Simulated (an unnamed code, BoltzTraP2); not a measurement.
## Band extrema and thermoelectric coefficients of LiC

Aim: where do the bands of LiC have their extrema, how heavy are electrons and holes, and what Seebeck coefficient follows?

Main program and level: unnamed code; DFT PBEsol, scalar-relativistic, plane waves, PAW.

Most raw output is cut from this account.

## 1. Set-up

The structure is orthorhombic, space group Immm (No. 71). The conventional cell has a = 3.652 Å, b = 4.831 Å, c = 5.434 Å, α = 90.00°, β = 90.00°, γ = 90.00°. Nearest to Li lie 6 C at 2.21 to 2.40 Å. Nearest to C lie 1 C at 1.23 Å and 6 Li at 2.21 to 2.40 Å. Farther neighbours are not listed.

## 2. A first look on a coarse mesh

A coarse mesh with broad smearing shows cheaply whether there is a gap and how far the cell is from rest. The later settings follow from it.

Input file input.yaml:

```yaml
crystal:
  lattice:
    - [-1.826, 2.4156, 2.7172]
    - [1.826, -2.4156, 2.7172]
    - [1.826, 2.4156, -2.7172]
  atoms:
    - { symbol: Li, position: [0.736, 0.236, 0.5] }
    - { symbol: Li, position: [0.264, 0.764, 0.5] }
    - { symbol: C, position: [0.1269, 0.0, 0.1269] }
    - { symbol: C, position: [0.8731, 0.0, 0.8731] }
kpoints:
  mp_grid: { grid: [6, 6, 6] }
hamiltonian:
  xc: pbesol
scf:
  occupations: { method: gaussian, width: 0.05 }
output:
  forces: true
  stress: true
  eigenvalues: true
```

Launch:

```
$ dft run input.yaml --threads 2 --pin off --max-ram 5120MiB --backend cpu --events-out ev --progress --plain --runs-dir out
```

It took 0.77 s on 2 threads of Arm Neoverse V2, shared host; peak memory 0.3 GiB.

This step gave:

* free energy: -899.0589 eV
* pressure: 1.539 GPa
* energy per atom: -224.7647 eV
* volume per atom: 11.99 Å³
* VBM k: 0.1667, 0.1667, 0.3333
* CBM k: 0, 0, 0
* gap on the ground-state mesh: 3.479 eV
* direct gap on the ground-state mesh: 3.702 eV

Force by atom:

```csv
atom,x (eV/Å),y (eV/Å),z (eV/Å),size
Li1,0.00,0.00,0.04,0.04
Li2,0.00,0.00,-0.04,0.04
C3,0.00,2.74,0.00,2.74
C4,0.00,-2.74,0.00,2.74
```

The cell starts compressed (1.5 GPa), and the mesh shows a gap of 3.48 eV.

## 3. The cell as tabulated

The cell keeps its given size, so that the results do not carry the functional's error in volume. The ions relax in it.

input.yaml, the sections that differ from step 2:

```yaml
kpoints:
  mp_grid: { grid: [8, 8, 8] }
scf:
  occupations: { method: gaussian, width: 0.02 }
output:
  forces: true
  stress: true
  eigenvalues: true
  populations: true
relax:
  adjacent_minimum: "off"
  f_tol: 0.001
  max_steps: 60
# crystal, hamiltonian: as in step 2
```

Wall time 6.6 s (2 threads); peak memory 0.35 GiB.

Step by step:

| step | energy less that of the first step (eV) | largest force component (eV/Å) |
| --- | --- | --- |
| 1 | 0.0000 | 2.7403 |
| 2 | -0.0423 | 0.3487 |
| 3 | -0.0431 | 0.0235 |
| 4 | -0.0431 | 0.0007 |
| 5 | -0.0431 | 0.0007 |

Forces are held to the 8 operations that the run works with; a distortion that breaks them can't arise in this run.

The atoms that moved most (Å):

```
atom     dx      dy      dz  length
  C4  0.000  -0.016   0.000   0.016
  C3  0.000   0.016   0.000   0.016
 Li1  0.000   0.000   0.012   0.012
 Li2  0.000   0.000  -0.012   0.012
```

Final coordinates:

```xyz
4
Lattice="-1.8260 2.4156 2.7172 1.8260 -2.4156 2.7172 1.8260 2.4156 -2.7172" Properties=species:S:1:pos:R:3 pbc="T T T"
Li    0.0000    2.4156    1.2949
Li    1.8260    0.0000    1.4223
C     0.0000    0.6291    0.0000
C     0.0000    4.2021    0.0000
```

This step gave:

* free energy: -899.1020 eV
* pressure: -1.850 GPa
* energy per atom: -224.7755 eV
* VBM k: 0.25, 0.25, 0.25
* gap on the ground-state mesh: 3.239 eV
* direct gap on the ground-state mesh: 3.554 eV

The relaxation ends 11 meV an atom lower, with a largest force component of 7.3e-4 eV/Å.

## 4. Band mesh and path

A mesh of 12×12×12 points at fixed density shows where the extrema lie and feeds the interpolation.

Input file input.yaml:

```yaml
crystal:
  lattice:
    - [-1.826, 2.4156, 2.7172]
    - [1.826, -2.4156, 2.7172]
    - [1.826, 2.4156, -2.7172]
  atoms:
    - { symbol: Li, position: [0.7382793381, 0.2382793381, 0.5] }
    - { symbol: Li, position: [0.2617206619, 0.7617206619, 0.5] }
    - { symbol: C, position: [0.1302225076, 0.0, 0.1302225076] }
    - { symbol: C, position: [0.8697774924, 0.0, 0.8697774924] }
kpoints:
  mp_grid: { grid: [8, 8, 8] }
  band_path:
    path:
      - [[0.0, 0.0, 0.0], [0.5, 0.5, -0.5], [0.36290114, 0.63709886, -0.36290114]]
      - [[-0.36290114, 0.36290114, 0.36290114], [0.0, 0.0, 0.0], [0.44758176, -0.44758176, 0.44758176]]
      - [[0.55241824, 0.44758176, -0.44758176], [0.5, 0.5, -0.5]]
      - [[0.0, 0.0, 0.0], [0.0, 0.5, 0.0], [0.25, 0.25, 0.25], [0.5, 0.0, 0.0], [0.0, 0.0, 0.0], [0.0, 0.0, 0.5], [0.25, 0.25, 0.25]]
    npoints: 8
hamiltonian:
  xc: pbesol
scf:
  occupations: { method: gaussian, width: 0.01 }
  n_extra_bands: 10
output:
  eigenvalues: true
  boltztrap: { nscf_kmesh: [12, 12, 12] }
checkpoint:
  read: start.run
  write: ck
  compress: false
  write_wavefunctions: false
  write_every: 100000
```

Run time: 4.8 s. Hardware: 2 threads; peak memory 0.34 GiB; 9.4 s of CPU time.

This step gave:

```yaml
free_energy: -899.1021 eV
```

Electronic bands along the path, in eV, zero at the Fermi level of the run; v1 is the highest filled band, c1 the lowest empty one:

```csv
point,v4,v3,v2,v1,c1,c2,c3,c4
Γ,-3.83,-3.50,-2.06,-1.94,1.62,4.79,5.82,7.99
halfway,-4.83,-3.88,-2.38,-1.96,3.56,5.33,6.31,7.45
X,-5.53,-3.77,-2.78,-2.52,5.35,5.94,6.00,7.58
halfway,-5.42,-3.71,-3.10,-2.41,5.43,5.44,5.72,7.81
F2,-5.11,-3.63,-3.54,-2.33,4.40,5.09,5.21,9.04
jump to Σ0,-5.11,-3.63,-3.54,-2.33,4.40,5.09,5.21,9.04
halfway,-4.05,-3.84,-2.65,-2.44,2.70,3.22,5.25,8.37
Γ,-3.83,-3.50,-2.06,-1.94,1.62,4.79,5.82,7.99
halfway,-5.40,-3.04,-2.24,-1.81,3.56,4.64,5.86,6.62
Y0,-5.56,-3.75,-2.75,-2.43,5.34,5.82,5.87,7.49
jump to U0,-5.56,-3.75,-2.75,-2.43,5.34,5.82,5.87,7.49
halfway,-5.54,-3.77,-2.77,-2.50,5.35,5.91,5.96,7.55
X,-5.53,-3.77,-2.78,-2.52,5.35,5.94,6.00,7.58
jump to Γ,-3.83,-3.50,-2.06,-1.94,1.62,4.79,5.82,7.99
halfway,-4.12,-3.82,-2.48,-2.21,2.21,4.27,6.15,7.77
R,-4.39,-4.34,-2.53,-2.48,1.86,5.60,6.38,6.93
halfway,-4.66,-4.19,-2.88,-2.02,2.12,4.62,7.20,7.92
W,-4.89,-3.79,-3.42,-1.62,2.38,4.14,7.72,8.97
halfway,-5.38,-3.19,-2.93,-1.76,3.13,3.91,7.69,8.57
S,-5.70,-2.63,-2.28,-2.08,3.73,4.42,6.69,6.83
halfway,-5.04,-2.70,-2.24,-2.12,2.75,4.64,6.29,7.22
Γ,-3.83,-3.50,-2.06,-1.94,1.62,4.79,5.82,7.99
halfway,-4.70,-3.05,-2.65,-2.11,2.69,3.06,6.75,8.07
T,-5.00,-3.61,-3.09,-1.82,1.74,3.77,8.44,8.69
halfway,-4.95,-3.70,-3.27,-1.71,2.04,3.94,8.04,8.81
W,-4.89,-3.79,-3.42,-1.62,2.38,4.14,7.72,8.97
```

On this path the gap is indirect, 3.24 eV, with the valence top at W and the conduction bottom at Γ. The least direct gap is 3.55 eV.

## 5. Search between mesh points

An extremum need not lie on a mesh point. Small steps around each candidate give slope and curvature, and a Newton step moves towards the true extremum.

input.yaml, the sections that differ from step 4:

```yaml
kpoints:
  mp_grid: { grid: [8, 8, 8] }
output:
  eigenvalues: true
  eigenstates:
    kpoints:
      - [0.166666667, -0.166666667, 0.333333333]
      - [0.145594912, -0.145594912, 0.354405088]
      - [0.194542313, -0.194542313, 0.36120898]
      - [0.19802273, -0.135310603, 0.30197727]
      - [0.171477745, -0.171477745, 0.367944372]
      - [0.132055628, -0.132055628, 0.328522255]
      - [0.173938771, -0.129594601, 0.326061229]
      - [0.129594601, -0.173938771, 0.370405399]
      - [0.20854981, -0.16420564, 0.330872307]
      - [0.16420564, -0.20854981, 0.375216477]
      - [0.187738421, -0.187738421, 0.312261579]
      - [0.13879102, -0.13879102, 0.305457687]
      - [0.135310603, -0.19802273, 0.364689397]
      - [0.161855589, -0.161855589, 0.298722294]
      - [0.201277706, -0.201277706, 0.338144411]
      - [0.159394562, -0.203738732, 0.340605438]
      - [0.203738732, -0.159394562, 0.296261268]
      - [0.124783523, -0.169127693, 0.33579436]
      - [0.169127693, -0.124783523, 0.29145019]
# crystal, hamiltonian, scf, checkpoint: as in step 4
```

Run time: 2 s. Hardware: 2 threads; peak memory 0.33 GiB.

## 6. Locating the extrema

input.yaml, the sections that differ from step 5:

```yaml
output:
  eigenvalues: true
  eigenstates:
    kpoints:
      - [0.160803355, -0.160803355, 0.365053597]
      - [0.153779437, -0.153779437, 0.372077515]
      - [0.170095237, -0.170095237, 0.374345479]
      - [0.171255376, -0.150351334, 0.354601576]
      - [0.162407047, -0.162407047, 0.37659061]
      - [0.149266342, -0.149266342, 0.363449904]
      - [0.16322739, -0.148446, 0.362629562]
      - [0.148446, -0.16322739, 0.377410952]
      - [0.174764403, -0.159983013, 0.364233255]
      - [0.159983013, -0.174764403, 0.379014645]
      - [0.167827273, -0.167827273, 0.358029679]
      - [0.151511473, -0.151511473, 0.355761715]
      - [0.150351334, -0.171255376, 0.375505618]
      - [0.159199662, -0.159199662, 0.353516584]
      - [0.172340368, -0.172340368, 0.36665729]
      - [0.15837932, -0.17316071, 0.367477632]
      - [0.17316071, -0.15837932, 0.352696242]
      - [0.146842307, -0.161623697, 0.365873939]
      - [0.161623697, -0.146842307, 0.351092549]
# crystal, kpoints, hamiltonian, scf, checkpoint: as in step 5
```

Run time: 2 s. Hardware: 2 threads; peak memory 0.33 GiB.

## 7. Curvature at the band edges

The curvature is taken from levels at small steps around each extremum, in 13 directions and at two step lengths.

input.yaml, the sections that differ from step 6:

```yaml
output:
  eigenvalues: true
  eigenstates:
    kpoints:
      - [0.0, 0.0, 0.0]
      - [-0.002324935, 0.002324935, 0.002324935]
      - [0.003075637, -0.003075637, 0.003075637]
      - [0.003459646, 0.003459646, -0.003459646]
      - [0.000530827, -0.000530827, 0.003818782]
      - [-0.003818782, 0.003818782, -0.000530827]
      - [0.000802362, 0.004090317, -0.000802362]
      - [-0.004090317, -0.000802362, 0.004090317]
      [... 257 more points cut here ...]
# crystal, kpoints, hamiltonian, scf, checkpoint: as in step 6
```

The job ended after 4.2 s (2 threads; peak memory 0.34 GiB).

Numbers from this step:

```
gap                             : 3.239 eV
least direct gap at the extrema : 3.554 eV
```

Principal masses from central differences at 0.008 and 0.03 1/Å; none where several bands meet, where no mass tensor could be fitted or where the gap at the point is too small for a parabola. Band extrema:

```csv
band,point,k1,k2,k3,valleys in the zone,degeneracy,E - E_VBM (eV),direct gap there (eV),m1 (m_e),m2 (m_e),m3 (m_e),DOS mass of one valley (m_e),conductivity mass (m_e),non-parabolicity (1/eV)
conduction,Γ,0,0,0,1,1,3.239,3.554,0.459,0.494,1.31,0.667,0.604,-
conduction,T,0,0,-0.5,2,1,3.354,3.554,0.628,0.886,0.909,0.797,0.785,-
conduction,R,0,-0.5,0,2,1,3.479,4.342,0.458,1.27,1.66,0.986,0.838,-
valence,W,0.25,0.25,0.25,2,1,0,3.996,0.864,3.73,4.74,2.48,1.83,-
valence,"(0.16,-0.16,0.37)",0.1613,-0.1613,0.3658,4,1,-0.0661,4.859,0.874,3.67,4.62,2.46,1.84,-
```

Cartesian directions of the cell. Directional masses, by row:

| band | point | branch from the edge | offset from the edge (eV) | m along 100 (m_e) | m along 010 (m_e) | m along 001 (m_e) | m along 110 (m_e) | m along 101 (m_e) | m along 011 (m_e) | m along 111 (m_e) |
| --- | --- | --- | --- | --- | --- | --- | --- | --- | --- | --- |
| conduction | Γ | 1 | 0 | 1.32 | 0.458 | 0.495 | 0.68 | 0.715 | 0.476 | 0.604 |
| conduction | T | 1 | 0 | 0.65 | 0.865 | 0.885 | 0.839 | 0.75 | 0.877 | 0.854 |
| conduction | R | 1 | 0 | 0.7 | 1.27 | 0.742 | 0.896 | 1.64 | 0.934 | 1.5 |
| valence | W | 1 | 0 | 4.94 | 0.865 | 3.74 | 1.45 | 4.08 | 1.41 | 1.84 |
| valence | (0.16,-0.16,0.37) | 1 | 0 | 3.62 | 0.879 | 4.58 | 1.54 | 4.06 | 1.48 | 2 |

The refined gap is 3.239 eV, within a few meV of the value on the ground-state mesh.

(Part 1 of 3 ends here.)

[Launcher and loader lines and one remark on files are left out of these logs.]

[Logs are printed without paths, hosts, clocks, repeated set-up lines and the standing remarks that a program may print on its own settings, such as how far it seeks lower states.]

[Hosts, paths, dates, database ids (printed as entryN), source tags and the programs' standing remarks are cut or masked in the printed files.]
